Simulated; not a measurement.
# Strain and the band edges of SiO2

Wanted: volume and shear deformation potentials of SiO2, with elastic constants from the same runs. The cell was relaxed beforehand at this level; its volume lies 1.9 % over that of the starting entry.

Program: an electronic-structure code. Level of theory: DFT PBEsol, scalar-relativistic, plane waves, PAW; PAW set soft_1. Results are calculated unless marked as measured.

## Step 1: The starting structure

It takes space group Ama2 (No. 40, orthorhombic). The conventional cell has a = 8.332 Å, b = 8.832 Å, c = 5.007 Å, α = 90.00°, β = 90.00°, γ = 90.00°. Nearest to Si lie 4 O at 1.62 Å. O has 2 Si at 1.62 Å nearest. Nearest to O lie 2 Si at 1.62 Å. Nearest to O lie 2 Si at 1.62 Å. Farther neighbours and most contacts between anions are not listed.

## Step 2: Tight relaxation

The runs that follow take small differences, which need a base closer to rest than an ordinary relaxation gives.

Contents of input.yaml:

```yaml
crystal:
  lattice:
    - [8.3321335288, 0.0, 0.0]
    - [0.0, 4.415977263, 2.5036501579]
    - [0.0, -4.415977263, 2.5036501579]
  atoms:
    - { symbol: Si, position: [0.9373437656, 0.6691778104, 0.3398751166] }
    - { symbol: Si, position: [0.4373437656, 0.3398751166, 0.6691778104] }
    - { symbol: Si, position: [0.5626562344, 0.6691778104, 0.3398751166] }
    - { symbol: Si, position: [0.0626562344, 0.3398751166, 0.6691778104] }
    - { symbol: O, position: [0.0, 0.6023417293, 0.6023417293] }
    - { symbol: O, position: [0.5417398466, 0.0313601837, 0.4638050966] }
    - { symbol: O, position: [0.25, 0.2628464544, 0.5780386624] }
    - { symbol: O, position: [0.4582601534, 0.4638050966, 0.0313601837] }
    - { symbol: O, position: [0.75, 0.5780386624, 0.2628464544] }
    - { symbol: O, position: [0.0417398466, 0.4638050966, 0.0313601837] }
    - { symbol: O, position: [0.5, 0.6023417293, 0.6023417293] }
    - { symbol: O, position: [0.9582601534, 0.0313601837, 0.4638050966] }
kpoints:
  mp_grid: { grid: [4, 6, 6] }
hamiltonian:
  xc: pbesol
  pseudopotentials: { kind: paw, paw: { folder: soft_1 }, xc_functional: pbe }
scf:
  occupations: { method: fixed }
output:
  forces: true
  stress: true
  eigenvalues: true
  write_density: true
  write_potential: true
  elf: true
  volumetric_format: npy
basis:
  ecutwfc: 600.0
relax:
  adjacent_minimum: "off"
  f_tol: 0.001
  max_steps: 60
  cell: { stress_tol: 0.01 }
```

Command:

```console
dft run input.yaml --threads 8 --pin off --max-ram 16384MiB --backend cpu --events-out ev --progress --plain --runs-dir out
```

Numbers of over 12 decimals in the logs are rounded to 6 here.

Output:

```text
Engine: dft, aarch64-unknown-linux-gnu
Pseudopotentials: kind: paw
Pseudopotential: Si, paw, valence charge 4, recommended cutoff 420 eV (normal), soft_1/Si.paw
Pseudopotential: O, paw, valence charge 6, recommended cutoff 420 eV (normal), soft_1/O.paw
Functional definition: PBEsol
  exchange = pbesol_x
  correlation = pbesol_c
Crystal: 12 atoms, lattice volume = 184.241 Å³
[...]
- { symbol: O, position: [0, 0.602349, 0.602349] }
    - { symbol: O, position: [0.541742, 0.031363, 0.463798] }
    - { symbol: O, position: [0.25, 0.262845, 0.578051] }
    - { symbol: O, position: [0.458258, 0.463798, 0.031363] }
    - { symbol: O, position: [0.750000, 0.578051, 0.262845] }
    - { symbol: O, position: [0.041742, 0.463798, 0.031363] }
    - { symbol: O, position: [0.5, 0.602349, 0.602349] }
    - { symbol: O, position: [0.958258, 0.031363, 0.463798] }
[key lines of the parts left out:]
SCF converged after 5 iterations
Free energy (F): -6986.562009 eV
Fermi energy:    0.600721 eV
P = ⅓ Tr σ = 0.0000 GPa (0.000 kbar)
```

It took 28 s on 8 threads of Arm Neoverse V2, shared host; peak memory 1.1 GiB.

Little changed from the start: no atom moved by 0.005 Å and no cell edge by 0.1 %.

This step gave:

```yaml
free_energy: -6986.5620 eV
pressure: 2.18e-5 GPa
energy_per_atom: -582.2135 eV
volume_per_atom: 15.35 Å³/atom
vbm_k: 0, 0, 0
cbm_k: 0, 0, 0
gap_on_the_ground_state_mesh: 5.700 eV
direct_gap_on_the_ground_state_mesh: 5.700 eV
```

## Step 3: Effective masses

The curvature is taken from levels at small steps around each extremum, in 13 directions and at two step lengths.

Contents of input.yaml:

```yaml
crystal:
  lattice:
    - [8.3321150503, 0.0, 0.0]
    - [0.0, 4.4158591346, 2.503704729]
    - [0.0, -4.4158591346, 2.503704729]
  atoms:
    - { symbol: Si, position: [0.9373488857, 0.6691765983, 0.3398684996] }
    - { symbol: Si, position: [0.4373488857, 0.3398684996, 0.6691765983] }
    - { symbol: Si, position: [0.5626511143, 0.6691765983, 0.3398684996] }
    - { symbol: Si, position: [0.0626511143, 0.3398684996, 0.6691765983] }
    - { symbol: O, position: [0.0, 0.6023488593, 0.6023488593] }
    - { symbol: O, position: [0.5417418945, 0.0313626782, 0.4637983089] }
    - { symbol: O, position: [0.25, 0.2628445502, 0.5780505512] }
    - { symbol: O, position: [0.4582581055, 0.4637983089, 0.0313626782] }
    - { symbol: O, position: [0.75, 0.5780505512, 0.2628445502] }
    - { symbol: O, position: [0.0417418945, 0.4637983089, 0.0313626782] }
    - { symbol: O, position: [0.5, 0.6023488593, 0.6023488593] }
    - { symbol: O, position: [0.9582581055, 0.0313626782, 0.4637983089] }
kpoints:
  mp_grid: { grid: [4, 6, 6] }
hamiltonian:
  xc: pbesol
  pseudopotentials: { kind: paw, paw: { folder: soft_1 }, xc_functional: pbe }
scf:
  occupations: { method: gaussian, width: 0.01 }
  n_extra_bands: 18
output:
  eigenvalues: true
  eigenstates:
    kpoints:
      - [0.0, 0.0, 0.0]
      - [0.010608778, 0.0, 0.0]
      - [0.0, 0.005622446, -0.005622446]
      - [0.0, 0.003187816, 0.003187816]
      - [0.007501539, 0.00397567, -0.00397567]
      - [0.007501539, -0.00397567, 0.00397567]
      - [0.007501539, 0.002254126, 0.002254126]
      - [0.007501539, -0.002254126, -0.002254126]
      [... 98 more points cut here ...]
basis:
  ecutwfc: 600.0
checkpoint:
  read: start.run
  write: ck
  compress: false
  write_wavefunctions: false
  write_every: 100000
```

Output:

```text
Warning: checkpoint.read: basis.xc_grid differs: saved 2, current 1 (points along each axis for each point of the dense box; where the key is left out runs that use forces, runs that use the stress, dielectric runs by a finite field, finite-displacement phonons, runs of phonons.displacement_patterns under a GGA or a meta-GGA, phonons by method: dfpt, dielectric runs by the response, runs on support functions, runs on [...]
[...]
--- Band table (eV; the first three rows and the last of 39) ---
  k-point 0: bands = [... 28 lower, -0.0827, 0.2655, 0.4960, 0.6008, 6.3004, 8.5131, 9.2927, 9.5149, ... 14 higher]
  k-point 1: bands = [... 28 lower, -0.0813, 0.2609, 0.4099, 0.5636, 6.6749, 8.8151, 9.3971, 9.5888, ... 14 higher]
  k-point 2: bands = [... 28 lower, -0.1021, 0.1898, 0.2008, 0.4894, 7.5929, 9.4657, 9.5809, 9.7451, ... 14 higher]
  k-point 38: bands = [... 28 lower, 0.0532, 0.0532, 0.3110, 0.3110, 8.8589, 8.8589, 9.3765, 9.3765, ... 14 higher]
[key lines of the parts left out:]
SCF converged after 3 iterations
Free energy (F): -6986.562287 eV
Fermi energy:    3.450592 eV
```

The job ended after 31 s (8 threads; peak memory 1.4 GiB; 4.1 min of CPU time).

This step gave:

- free energy: -6986.5623 eV
- gap: 5.700 eV
- least direct gap at the extrema: 5.700 eV

Principal masses from central differences at 0.008 and 0.03 1/Å; none where several bands meet, where no mass tensor could be fitted or where the gap at the point is too small for a parabola. Band extrema:

| band | point | k1 | k2 | k3 | valleys in the zone | degeneracy | E - E_VBM (eV) | direct gap there (eV) | m1 (m_e) | m2 (m_e) | m3 (m_e) | DOS mass of one valley (m_e) | conductivity mass (m_e) | non-parabolicity (1/eV) |
| --- | --- | --- | --- | --- | --- | --- | --- | --- | --- | --- | --- | --- | --- | --- |
| conduction | Γ | 0 | 0 | 0 | 1 | 1 | 5.7 | 5.7 | 0.548 | 0.551 | 0.556 | 0.552 | 0.552 | - |
| valence | Γ | 0 | 0 | 0 | 1 | 1 | 0 | 5.7 | 2.76 | 5.4 | 6.9 | 4.69 | 4.34 | - |

The refined gap is 5.700 eV, within a few meV of the value on the ground-state mesh.

## Step 4: Strained cell: uniform, +0.5 %

Uniform scaling of the cell gives the volume potentials and the stiffness against it.

The cell differs from the one that the last finished run ended in (a 8.332 → 8.374 Å, b 5.076 → 5.102 Å, c 5.076 → 5.102 Å).

Contents of input.yaml:

```yaml
crystal:
  lattice:
    - [8.3737756255, 0.0, 0.0]
    - [0.0, 4.4379384303, 2.5162232527]
    - [0.0, -4.4379384303, 2.5162232527]
  atoms:
    - { symbol: Si, position: [0.9373488857, 0.6691765983, 0.3398684996] }
    - { symbol: Si, position: [0.4373488857, 0.3398684996, 0.6691765983] }
    - { symbol: Si, position: [0.5626511143, 0.6691765983, 0.3398684996] }
    - { symbol: Si, position: [0.0626511143, 0.3398684996, 0.6691765983] }
    - { symbol: O, position: [0.0, 0.6023488593, 0.6023488593] }
    - { symbol: O, position: [0.5417418945, 0.0313626782, 0.4637983089] }
    - { symbol: O, position: [0.25, 0.2628445502, 0.5780505512] }
    - { symbol: O, position: [0.4582581055, 0.4637983089, 0.0313626782] }
    - { symbol: O, position: [0.75, 0.5780505512, 0.2628445502] }
    - { symbol: O, position: [0.0417418945, 0.4637983089, 0.0313626782] }
    - { symbol: O, position: [0.5, 0.6023488593, 0.6023488593] }
    - { symbol: O, position: [0.9582581055, 0.0313626782, 0.4637983089] }
kpoints:
  mp_grid: { grid: [2, 4, 4] }
hamiltonian:
  xc: pbesol
  pseudopotentials: { kind: paw, paw: { folder: soft_1 }, xc_functional: pbe }
scf:
  occupations: { method: gaussian, width: 0.01 }
  n_extra_bands: 11
output:
  forces: true
  stress: true
  eigenvalues: true
  eigenstates: { kpoints: [[0.0, 0.0, 0.0], [0.0, 0.0, 0.0]] }
  write_potential: true
  volumetric_format: npy
basis:
  ecutwfc: 600.0
relax:
  adjacent_minimum: "off"
  f_tol: 0.002
  max_steps: 30
```

Output:

```text
[...]
- { symbol: O, position: [1.9331471255597154e-19, 0.596295, 0.596295] }
    - { symbol: O, position: [0.539024, 0.029665, 0.465908] }
    - { symbol: O, position: [0.250000, 0.267644, 0.584532] }
    - { symbol: O, position: [0.460976, 0.465908, 0.029665] }
    - { symbol: O, position: [0.750000, 0.584532, 0.267644] }
    - { symbol: O, position: [0.039024, 0.465908, 0.029665] }
    - { symbol: O, position: [0.500000, 0.596295, 0.596295] }
    - { symbol: O, position: [0.960976, 0.029665, 0.465908] }
[key lines of the parts left out:]
SCF converged after 6 iterations
Free energy (F): -6986.558784 eV
Fermi energy:    3.343336 eV
P = ⅓ Tr σ = -0.3655 GPa (-3.655 kbar)
```

The job ended after 15 s (8 threads; peak memory 0.88 GiB; 1.9 min of CPU time).

Step by step:

| step | energy less that of the first step (eV) | largest force component (eV/Å) |
| --- | --- | --- |
| 1 | 0.0000 | 0.1588 |
| 2 | -0.0049 | 0.1341 |
| 3 | -0.0143 | 0.2483 |
| 4 | -0.0169 | 0.0032 |
| 5 | -0.0169 | 0.0029 |
| 6 | -0.0169 | 0.0016 |

Forces are held to the 4 operations that the run works with; a distortion that breaks them can't arise in this run.

The atoms that moved most (Å):

| atom | dx | dy | dz | length |
| --- | --- | --- | --- | --- |
| O5 | 0.000 | 0.000 | -0.030 | 0.030 |
| O11 | 0.000 | 0.000 | -0.030 | 0.030 |
| O9 | 0.000 | 0.007 | 0.028 | 0.029 |
| O7 | 0.000 | -0.007 | 0.028 | 0.029 |
| O12 | 0.023 | -0.017 | 0.001 | 0.028 |
| O6 | -0.023 | -0.017 | 0.001 | 0.028 |
| O10 | -0.023 | 0.017 | 0.001 | 0.028 |
| O8 | 0.023 | 0.017 | 0.001 | 0.028 |

The relaxed structure:

```
Si O
1.0
     8.37378    0.00000    0.00000
     0.00000    4.43794    2.51622
     0.00000   -4.43794    2.51622
Si O
4 8
Direct
  0.93731 0.66928 0.33977
  0.43731 0.33977 0.66928
  0.56269 0.66928 0.33977
  0.06269 0.33977 0.66928
  0.00000 0.59630 0.59630
  0.53902 0.02966 0.46591
  0.25000 0.26764 0.58453
  0.46098 0.46591 0.02966
  0.75000 0.58453 0.26764
  0.03902 0.46591 0.02966
  0.50000 0.59630 0.59630
  0.96098 0.02966 0.46591
```

A gap read on the k-mesh alone can miss the band edges.

From the run's Fermi level; bands 1 to 32 are filled. Levels at the listed points:

| k1 | k2 | k3 | band 30 (eV) | band 31 (eV) | band 32 (eV) | band 33 (eV) | band 34 (eV) | band 35 (eV) |
| --- | --- | --- | --- | --- | --- | --- | --- | --- |
| 0 | 0 | 0 | -3.139 | -2.923 | -2.832 | 2.832 | 5.027 | 5.797 |
| 0 | 0 | 0 | -3.139 | -2.923 | -2.832 | 2.832 | 5.027 | 5.797 |

The pressure is -0.37 GPa.

## Step 5: Strained cell: uniform, -0.5 %

The opposite sign, so that central differences cancel the even orders.

The cell differs from the one that the last finished run ended in (a 8.374 → 8.290 Å, b 5.102 → 5.051 Å, c 5.102 → 5.051 Å).

input.yaml: that of step 4 with these lines changed.

```diff
@@ -2,5 +2,5 @@
   lattice:
-    - [8.3737756255, 0.0, 0.0]
-    - [0.0, 4.4379384303, 2.5162232527]
-    - [0.0, -4.4379384303, 2.5162232527]
+    - [8.290454475, 0.0, 0.0]
+    - [0.0, 4.3937798389, 2.4911862054]
+    - [0.0, -4.3937798389, 2.4911862054]
   atoms:
```

Output:

```text
[...]
Crystal: 12 atoms, lattice volume = 181.490 Å³
Basis set: ecut = 600 eV, 6053 PW (Γ), exchange–correlation on 144×90×90 points (8 copies of the dense FFT grid, shifted against one another)
Bands: 43, of which v1, the nominal top of the filled ones, is band 32 counted from 1 (31 counted from 0)
Symmetry: 4 space group operations
[...]
- { symbol: O, position: [0.0, 0.608290, 0.608290] }
    - { symbol: O, position: [0.544209, 0.032894, 0.461483] }
    - { symbol: O, position: [0.25, 0.258565, 0.571949] }
    - { symbol: O, position: [0.455791, 0.461483, 0.032894] }
    - { symbol: O, position: [0.75, 0.571949, 0.258565] }
    - { symbol: O, position: [0.044209, 0.461483, 0.032894] }
    - { symbol: O, position: [0.5, 0.608290, 0.608290] }
    - { symbol: O, position: [0.955791, 0.032894, 0.461483] }
[key lines of the parts left out:]
SCF converged after 5 iterations
Free energy (F): -6986.558746 eV
Fermi energy:    3.560580 eV
P = ⅓ Tr σ = 0.3779 GPa (3.779 kbar)
```

It took 13 s on 8 threads; peak memory 0.89 GiB.

The steps of the relaxation:

| step | energy less that of the first step (eV) | largest force component (eV/Å) |
| --- | --- | --- |
| 1 | 0.0000 | 0.1680 |
| 2 | -0.0050 | 0.1446 |
| 3 | -0.0132 | 0.3058 |
| 4 | -0.0175 | 0.0013 |
| 5 | -0.0175 | 0.0015 |

Forces are held to the 4 operations that the run works with; a distortion that breaks them can't arise in this run.

The atoms that moved most (Å):

| atom | dx | dy | dz | length |
| --- | --- | --- | --- | --- |
| O5 | 0.000 | 0.000 | 0.030 | 0.030 |
| O11 | 0.000 | 0.000 | 0.030 | 0.030 |
| O9 | 0.000 | -0.008 | -0.026 | 0.027 |
| O7 | 0.000 | 0.008 | -0.026 | 0.027 |
| O6 | 0.020 | 0.017 | -0.002 | 0.027 |
| O12 | -0.020 | 0.017 | -0.002 | 0.027 |
| O8 | -0.020 | -0.017 | -0.002 | 0.027 |
| O10 | 0.020 | -0.017 | -0.002 | 0.027 |

Final coordinates:

```xyz
12
Lattice="8.2905 0.0000 0.0000 0.0000 4.3938 2.4912 0.0000 -4.3938 2.4912" Properties=species:S:1:pos:R:3 pbc="T T T"
Si    7.7715    1.4459    2.5138
Si    3.6263   -1.4459    2.5138
Si    4.6642    1.4459    2.5138
Si    0.5190   -1.4459    2.5138
O     0.0000    0.0000    3.0307
O     4.5117   -1.8831    1.2316
O     2.0726   -1.3769    2.0690
O     3.7787    1.8831    1.2316
O     6.2178    1.3769    2.0690
O     0.3665    1.8831    1.2316
O     4.1452    0.0000    3.0307
O     7.9239   -1.8831    1.2316
```

From the run's Fermi level; bands 1 to 32 are filled. Levels at the listed points:

| k1 | k2 | k3 | band 30 (eV) | band 31 (eV) | band 32 (eV) | band 33 (eV) | band 34 (eV) | band 35 (eV) |
| --- | --- | --- | --- | --- | --- | --- | --- | --- |
| 0 | 0 | 0 | -3.232 | -2.987 | -2.867 | 2.867 | 5.095 | 5.887 |
| 0 | 0 | 0 | -3.232 | -2.987 | -2.867 | 2.867 | 5.095 | 5.887 |

The pressure is 0.38 GPa.

## Step 6: Strained cell: along x, +0.5 %

A stretch along x gives the potentials and stresses for that axis.

The cell differs from the one that the last finished run ended in (a 8.290 → 8.374 Å, b 5.051 → 5.076 Å, c 5.051 → 5.076 Å).

input.yaml: that of step 5 with these lines changed.

```diff
@@ -2,5 +2,5 @@
   lattice:
-    - [8.290454475, 0.0, 0.0]
-    - [0.0, 4.3937798389, 2.4911862054]
-    - [0.0, -4.3937798389, 2.4911862054]
+    - [8.3737756255, 0.0, 0.0]
+    - [0.0, 4.4158591346, 2.503704729]
+    - [0.0, -4.4158591346, 2.503704729]
   atoms:
```

Output:

```text
[...]
Crystal: 12 atoms, lattice volume = 185.161 Å³
Basis set: ecut = 600 eV, 6187 PW (Γ), exchange–correlation on 144×90×90 points (8 copies of the dense FFT grid, shifted against one another)
Bands: 43, of which v1, the nominal top of the filled ones, is band 32 counted from 1 (31 counted from 0)
Symmetry: 4 space group operations
[...]
- { symbol: O, position: [0, 0.602031, 0.602031] }
    - { symbol: O, position: [0.539643, 0.030169, 0.461108] }
    - { symbol: O, position: [0.25, 0.267129, 0.582214] }
    - { symbol: O, position: [0.460357, 0.461108, 0.030169] }
    - { symbol: O, position: [0.75, 0.582214, 0.267129] }
    - { symbol: O, position: [0.039643, 0.461108, 0.030169] }
    - { symbol: O, position: [0.5, 0.602031, 0.602031] }
    - { symbol: O, position: [0.960357, 0.030169, 0.461108] }
[key lines of the parts left out:]
SCF converged after 7 iterations
Free energy (F): -6986.560798 eV
Fermi energy:    3.416730 eV
P = ⅓ Tr σ = -0.1555 GPa (-1.555 kbar)
```

It took 13 s on 8 threads; peak memory 0.88 GiB; 100 s of CPU time.

Step by step:

| step | energy less that of the first step (eV) | largest force component (eV/Å) |
| --- | --- | --- |
| 1 | 0.0000 | 0.1693 |
| 2 | -0.0014 | 0.1019 |
| 3 | -0.0031 | 0.0359 |
| 4 | -0.0039 | 0.0081 |
| 5 | -0.0039 | 0.0016 |

Forces are held to the 4 operations that the run works with; a distortion that breaks them can't arise in this run.

The atoms that moved most (Å):

| atom | dx | dy | dz | length |
| --- | --- | --- | --- | --- |
| O9 | 0.000 | -0.001 | 0.021 | 0.021 |
| O7 | 0.000 | 0.001 | 0.021 | 0.021 |
| O8 | 0.018 | -0.007 | -0.010 | 0.021 |
| O6 | -0.018 | 0.007 | -0.010 | 0.021 |
| O10 | -0.018 | -0.007 | -0.010 | 0.021 |
| O12 | 0.018 | 0.007 | -0.010 | 0.021 |

The relaxed structure:

```cif
data_structure
_symmetry_space_group_name_H-M 'P 1'
_symmetry_Int_Tables_number 1
_cell_length_a 8.3738
_cell_length_b 5.0763
_cell_length_c 5.0763
_cell_angle_alpha 120.895
_cell_angle_beta 90.000
_cell_angle_gamma 90.000
_cell_volume 185.16
loop_
_atom_site_label
_atom_site_type_symbol
_atom_site_fract_x
_atom_site_fract_y
_atom_site_fract_z
_atom_site_occupancy
Si1 Si 0.93712 0.66908 0.33994 1
Si2 Si 0.43712 0.33994 0.66908 1
Si3 Si 0.56288 0.66908 0.33994 1
Si4 Si 0.06288 0.33994 0.66908 1
O5 O 0.00000 0.60203 0.60203 1
O6 O 0.53964 0.03017 0.46111 1
O7 O 0.25000 0.26713 0.58221 1
O8 O 0.46036 0.46111 0.03017 1
O9 O 0.75000 0.58221 0.26713 1
O10 O 0.03964 0.46111 0.03017 1
O11 O 0.50000 0.60203 0.60203 1
O12 O 0.96036 0.03017 0.46111 1
```

From the run's Fermi level; bands 1 to 32 are filled. Levels at the listed points:

| k1 | k2 | k3 | band 30 (eV) | band 31 (eV) | band 32 (eV) | band 33 (eV) | band 34 (eV) | band 35 (eV) |
| --- | --- | --- | --- | --- | --- | --- | --- | --- |
| 0 | 0 | 0 | -3.199 | -2.944 | -2.841 | 2.841 | 5.057 | 5.811 |
| 0 | 0 | 0 | -3.199 | -2.944 | -2.841 | 2.841 | 5.057 | 5.811 |

The relaxation ends 0.3 meV an atom lower, with a largest force component of 0.0016 eV/Å.

(Part 1 of 2 ends here.)

[Launcher and loader lines and one remark on files are left out of these logs.]

[Logs are printed without paths, hosts, clocks, repeated set-up lines and the standing remarks that a program may print on its own settings, such as how far it seeks lower states.]

[Hosts, paths, dates, database ids (printed as entryN), source tags and the programs' standing remarks are cut or masked in the printed files.]
